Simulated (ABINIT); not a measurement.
# Quasiparticle gap of InS (Pnnm) in ABINIT, part 3 of 3

Aim: the G0W0 gap of InS (Pnnm) on LDA, step by step.

ABINIT 10.8.3; LDA and many-body steps on it, plane waves. Known limits of the many-body steps: not at the basis limit; no spin-orbit coupling; coarse k mesh.

So far. Step 3 (Bands along the symmetry lines): The gap is 0.550 eV, −0.477 eV from the run before at this level. Step 4 (Empty states on the mesh, 4×1×4 mesh, 166 bands): On this mesh the gap is 1.442 eV. The earlier step found 1.027 eV, so this mesh misses an edge.

The database entry behind the starting cell differs from later determinations by our own check (old, unrefined inner coordinates), so it need not match the best structure at ambient conditions.

## (5) Screening, 4×1×4 mesh, 152 bands, screening to 95.2 eV

The RPA dielectric matrix is built and inverted for each q.

This step: RPA screening on LDA, plane waves, norm-conserving pseudopotentials.

run.abi

```
acell 3*1.0 Angstrom
rprim 
  4.443000000000 0.000000000000 0.000000000000
  0.000000000000 10.642000000000 0.000000000000
  0.000000000000 0.000000000000 3.940000000000
ntypat 2
znucl 49 16
natom 8
typat 1 1 1 1 2 2 2 2
xred 
  0.125000000000 0.121000000000 0.000000000000
  0.875000000000 0.879000000000 0.000000000000
  0.625000000000 0.379000000000 0.500000000000
  0.375000000000 0.621000000000 0.500000000000
  0.995000000000 0.355000000000 0.000000000000
  0.005000000000 0.645000000000 0.000000000000
  0.495000000000 0.145000000000 0.500000000000
  0.505000000000 0.855000000000 0.500000000000
pp_dirpath "pseudos"
pseudos "In.upf, S.upf"
ecut 33
ngkpt 4 1 4
nshiftk 1
shiftk 0 0 0
kptopt 1
chksymbreak 0
istwfk *1
occopt 1
irdwfk 1
optdriver 3
nband 152
ecuteps 3.5
inclvkb 2
awtr 1
symchi 1
indata_prefix "in"
outdata_prefix "out"
tmpdata_prefix "tmp"
```

On the command line:

```bash
> OMP_NUM_THREADS=1 mpirun -n 4 abinit run.abi > log
```

Numbers of over 12 decimals in the logs are rounded to 6 here.

What it wrote:

```text
.Version 10.8.3 of ABINIT. v10.8.2 released Aug 2026.

 Symmetries : space group Pn n m (# 58); Bravais oP (primitive ortho.)
[... echo of the input left out ...]
== DATASET  1 ==================================================================
-   mpi_nproc: 4, omp_nthreads: 1 (-1 if OMP is not activated)

--- !DatasetInfo
iteration_state: {dtset: 1, }
dimensions: {natom: 8, nkpt: 9, mband: 152, nsppol: 1, nspinor: 1, nspden: 1, mpw: 11428, }
cutoff_energies: {ecut:  33.0, pawecutdg:  -1.0, }
electrons: {nelect:   1.08000000E+02, charge:   0.00000000E+00, occopt:   1.00000000E+00, tsmear:   1.00000000E-02, }

 SCREENING: Calculation of the susceptibility and dielectric matrices

 Based on a program developped by R.W. Godby, V. Olevano, G. Onida, and L. Reining.
 Incorporated in ABINIT by V. Olevano, G.-M. Rignanese, and M. Torrent.
.Using double precision arithmetic ; gwpc =  8

[... cell and pseudopotentials left out ...]
--------------------------------------------------------------------------------

 ==== K-mesh for the wavefunctions ====
 Number of points in the irreducible wedge :     9
[... list of points left out ...]
 Together with  8 symmetry operations and time-reversal symmetry
 yields    16 points in the full Brillouin Zone.

 ==== Q-mesh for the screening function ====
 Number of points in the irreducible wedge :     9
[... list of points left out ...]
 Together with  8 symmetry operations and time-reversal symmetry
 yields    16 points in the full Brillouin Zone.

 setmesh: FFT mesh size selected  =    40x   80x   32
          total number of points  =       102400

 vcoul_init : cutoff-mode = AUXILIARY_FUNCTION
 q-points for optical limit:   1
     1)      0.000010    0.000020    0.000030

- screening: taking advantage of time-reversal symmetry
- Maximum band index for partially occupied states nbvw = 54
- Remaining bands to be divided among processors   nbcw = 98
- Number of bands treated by each node ~24

 Number of electrons calculated from density =  108.0000; Expected =  108.0000
 average of density, n =  0.085908
 r_s =    1.4059
 omega_plasma =   28.2730 [eV]

 calculating chi0 at frequencies [eV] :
  1    0.000000E+00    0.000000E+00
  2    0.000000E+00    2.827296E+01

--------------------------------------------------------------------------------
  q-point number  1        q = ( 0.000000, 0.000000, 0.000000) [r.l.u.]
--------------------------------------------------------------------------------
[... chi0 elements left out ...]
 For q-point:  0.000010 0.000020 0.000030
  dielectric constant =   8.4496
  dielectric constant without local fields =   9.5345

  Average fulfillment of the sum rule on Im[epsilon] for q-point    1 :     37.42  [%]
[... wings left out ...]
  q-point number  2        q = ( 0.250000, 0.000000, 0.000000) [r.l.u.]
--------------------------------------------------------------------------------
[... chi0 elements left out ...]
  Average fulfillment of the sum rule on Im[epsilon] for q-point    2 :     40.72  [%]

 [... 7 further q-points ...]
```

Run time: 5.5 min. Hardware: 4 MPI ranks of Arm Neoverse V1, shared host; peak memory 5.6 GiB.

This step gave:

```
ε∞ with local fields, on this mesh, along the program's q direction : 8.450
the same without local fields                                       : 9.534
plasma frequency                                                    : 28.27 eV
plane waves in the screening matrix                                 : 397
```

Local fields lower ε∞ by 11 %. On a Γ-centred mesh this coarse the value itself is usually too large, while a short band sum pulls it down.

## (6) Self-energy, 4×1×4 mesh, 152 bands, screening to 95.2 eV

The self-energy is evaluated for the states that the input lists, and the levels follow from it, in one-shot runs by the linearised quasiparticle equation.

This step: G0W0 on LDA, plane waves, norm-conserving pseudopotentials.

run.abi, as its differences from that of step 5:

```diff
@@ -29,8 +29,17 @@
 irdwfk 1
-optdriver 3
+optdriver 4
 nband 152
+gwcalctyp 0
+ecutsigx 33
+symsigma 1
+nkptgw 2
+kptgw 
+  0.5000000000 0.0000000000 0.0000000000
+  0.0000000000 0.0000000000 0.0000000000
+bdgw 
+  53 56
+  53 56
 ecuteps 3.5
-inclvkb 2
-awtr 1
-symchi 1
+irdscr 1
+ppmodel 1
 indata_prefix "in"
```

What it wrote:

```text
.Version 10.8.3 of ABINIT. v10.8.2 released Aug 2026.

 Symmetries : space group Pn n m (# 58); Bravais oP (primitive ortho.)
[... echo of the input left out ...]
== DATASET  1 ==================================================================
-   mpi_nproc: 4, omp_nthreads: 1 (-1 if OMP is not activated)

--- !DatasetInfo
iteration_state: {dtset: 1, }
dimensions: {natom: 8, nkpt: 9, mband: 152, nsppol: 1, nspinor: 1, nspden: 1, mpw: 11428, }
cutoff_energies: {ecut:  33.0, pawecutdg:  -1.0, }
electrons: {nelect:   1.08000000E+02, charge:   0.00000000E+00, occopt:   1.00000000E+00, tsmear:   1.00000000E-02, }

 SIGMA: Calculation of the GW corrections

 Based on a program developped by R.W. Godby, V. Olevano, G. Onida, and L. Reining.
 Incorporated in ABINIT by V. Olevano, G.-M. Rignanese, and M. Torrent.
.Using double precision arithmetic ; gwpc =  8

[... cell and pseudopotentials left out ...]
--------------------------------------------------------------------------------

 ==== K-mesh for the wavefunctions ====
 Number of points in the irreducible wedge :     9
[... list of points left out ...]
 Together with  8 symmetry operations and time-reversal symmetry
 yields    16 points in the full Brillouin Zone.

 ==== Q-mesh for screening function ====
 Number of points in the irreducible wedge :     9
[... list of points left out ...]
 Together with  8 symmetry operations and time-reversal symmetry
 yields    16 points in the full Brillouin Zone.

 vcoul_init : cutoff-mode = AUXILIARY_FUNCTION
 q-points for optical limit:   1
     1)      0.000010    0.000020    0.000030
 setmesh: FFT mesh size selected  =    54x  120x   48
          total number of points  =       311040

 Number of electrons calculated from density =  108.0000; Expected =  108.0000
 average of density, n =  0.085908
 r_s =    1.4059
 omega_plasma =   28.2730 [eV]

 === KS Band Gaps ===
  >>>> For spin  1
   Minimum direct gap =   2.0523 [eV], located at k-point      :   0.5000  0.0000  0.0000
   Fundamental gap    =   1.4424 [eV], Top of valence bands at :   0.5000  0.0000  0.0000
                                       Bottom of conduction at :   0.0000  0.0000  0.0000
 SIGMA fundamental parameters:
 PLASMON POLE MODEL  1
 number of plane-waves for SigmaX                11391
 number of plane-waves for SigmaC and W            397
 number of plane-waves for wavefunctions         11391
 number of bands                                   152
 number of independent spin polarizations            1
 number of spinorial components                      1
 number of k-points in IBZ                           9
 number of q-points in IBZ                           9
 number of symmetry operations                       8
 number of k-points in BZ                           16
 number of q-points in BZ                           16
 number of frequencies for dSigma/dE                 9
 frequency step for dSigma/dE [eV]                0.25
 number of omega for Sigma on real axis              0
 max omega for Sigma on real axis  [eV]           0.00
 zcut for avoiding poles [eV]                     0.10

 EPSILON^-1 parameters (SCR file):
 dimension of the eps^-1 matrix on file            397
 dimension of the eps^-1 matrix used               397
 number of plane-waves for wavefunctions         11391
 number of bands                                   152
 number of q-points in IBZ                           9
 number of frequencies                               2
 number of real frequencies                          1
 number of imag frequencies                          1

 matrix elements of self-energy operator (all in [eV])

 Perturbative Calculation

--- !SelfEnergy_ee
iteration_state: {dtset: 1, }
kpoint     : [   0.500,    0.000,    0.000, ]
spin       : 1
KS_gap     :    2.052
QP_gap     :    2.829
Delta_QP_KS:    0.777
data: !SigmaeeData |
     Band     E0 <VxcDFT>   SigX SigC(E0)      Z dSigC/dE  Sig(E)    E-E0       E
       53   4.932 -12.794 -14.024   1.388   0.790  -0.265 -12.669   0.125   5.057
       54   4.932 -12.794 -14.024   1.388   0.790  -0.265 -12.669   0.125   5.057
       55   6.984 -12.210  -8.359  -2.727   0.803  -0.246 -11.309   0.902   7.885
       56   6.984 -12.210  -8.359  -2.727   0.803  -0.246 -11.309   0.902   7.885

--- !SelfEnergy_ee
iteration_state: {dtset: 1, }
kpoint     : [   0.000,    0.000,    0.000, ]
spin       : 1
KS_gap     :    2.113
QP_gap     :    3.021
Delta_QP_KS:    0.908
data: !SigmaeeData |
     Band     E0 <VxcDFT>   SigX SigC(E0)      Z dSigC/dE  Sig(E)    E-E0       E
       53   4.039 -13.459 -16.252   2.636   0.771  -0.297 -13.579  -0.121   3.918
       54   4.261 -12.904 -14.811   1.971   0.779  -0.284 -12.854   0.050   4.311
       55   6.374 -13.131  -9.451  -2.475   0.795  -0.258 -12.173   0.958   7.332
       56   7.525 -13.439  -9.568  -2.727   0.784  -0.276 -12.542   0.897   8.421

== END DATASET(S) ==============================================================
================================================================================

 -outvars: echo values of variables after computation  --------
           etotal      0.0000000000E+00
            nband         152
             nkpt           9
          spgroup          58
 [... the other variables as echoed above ...]

 Calculation completed.
```

Run time: 30 s. Hardware: 4 MPI ranks; peak memory 3.1 GiB.

This step gave:

```yaml
g0w0_gap_on_the_points_computed: 2.275 eV
starting_gap_on_the_mesh: 1.442 eV
k_of_the_valence_top: 0.5, 0, 0
k_of_the_conduction_bottom: 0, 0, 0
z_at_the_valence_top: 0.79
z_at_the_conduction_bottom: 0.795
least_direct_g0w0_gap_on_the_computed_points: 2.828 eV
```

The gap on the mesh goes from 1.44 eV to 2.27 eV, a correction of +0.83 eV. The start differs from the 1.03 eV found before because the two sample other k points.

Limits: finite bands, cutoff and mesh; no spin-orbit coupling; coarse k mesh. v1 is the top filled band, c1 the lowest empty one. The levels before and after the correction (eV, zero at the valence-band top of each column):

```csv
,conduction bottom,valence top
Kohn-Sham,1.44,0.00
G0W0,2.27,0.00
```

```csv
,level,energy (eV)
Kohn-Sham,(0.5 0 0) v2-v1,0.000
Kohn-Sham,(0.5 0 0) c1-c2,2.052
Kohn-Sham,Γ v2,-0.893
Kohn-Sham,Γ v1,-0.671
Kohn-Sham,Γ c1,1.442
Kohn-Sham,Γ c2,2.593
G0W0,(0.5 0 0) v2-v1,0.000
G0W0,(0.5 0 0) c1-c2,2.828
G0W0,Γ v2,-1.139
G0W0,Γ v1,-0.746
G0W0,Γ c1,2.275
G0W0,Γ c2,3.364
```

## (7) Where the time went

Times are wall times on 4 MPI ranks of Arm Neoverse V1, shared host, good to a factor of about two.

```csv
step,time,share,memory (GiB)
ground state,2.6 min,16 %,0.59
bands along the symmetry lines,3.8 min,24 %,0.89
empty states on the mesh,3.6 min,23 %,0.67
screening,5.5 min,34 %,5.6
self-energy,30 s,3 %,3.1
```

## (8) Results

```yaml
lda_gap: 0.55 eV, indirect
g0w0_gap_on_the_mesh: 2.27 eV
g0w0_gap_over_the_zone_rigid_shift: 1.38 eV
gw_settings: 4×1×4 mesh, 152 bands, screening to 95.2 eV, Godby-Needs plasmon pole
known_limits: not at the basis limit; no spin-orbit coupling; coarse k mesh
```

G0W0 moves the gap on the mesh from 1.44 eV to 2.27 eV (+0.83 eV), with Z of 0.79 and 0.80 at the edges. The mesh misses the band edges by 0.89 eV in all; a rigid shift gives 1.38 eV for the zone. Local fields lower the RPA ε∞ on this mesh from 9.53 to 8.45; a Γ-centred mesh this coarse tends to raise both, most where the direct gap is narrow, while a short band sum lowers them. Only 2 of the mesh's irreducible points were corrected, so a valley elsewhere could overtake. Bands and cutoff are finite, so the gap is not at the basis limit. The miss can reach some tenths of an eV and take either sign; the mesh is an error of its own. In the G0W0 run levels were corrected at 2 k points alone, so a gap called «on the mesh» is the least over those, and an edge elsewhere would be missed. A denser mesh or path gives a starting gap of 0.55 eV: the GW mesh misses a band edge, so its gaps are not the fundamental one. The 4×1×4 mesh is coarse for this cell, which bears on the long-range parts of exchange and screening. The many-body steps are scalar-relativistic: spin-orbit coupling is not in them.

[Paths, hosts, dates, memory and timing lines, banners, echoed tables and standing remarks are left out of the program output.]

[Logs are printed without paths, hosts, clocks, repeated set-up lines and the standing remarks that a program may print on its own settings, such as how far it seeks lower states.]

[Runs of the session that timed out or met a known fault of the program may be left out.]

[Hosts, paths, dates, database ids (printed as entryN), source tags and the programs' standing remarks are cut or masked in the printed files.]

[G0W0 gaps are taken among the corrected bands and points alone; a level outside them can change the order at an edge.]

[Where the unnamed code stands beside ABINIT at settings called matched, ABINIT's density can come from a denser mesh and the files from another edition; pairs whose starting gaps differed by over 0.03 eV were left out, so agreement reads better than it is.]
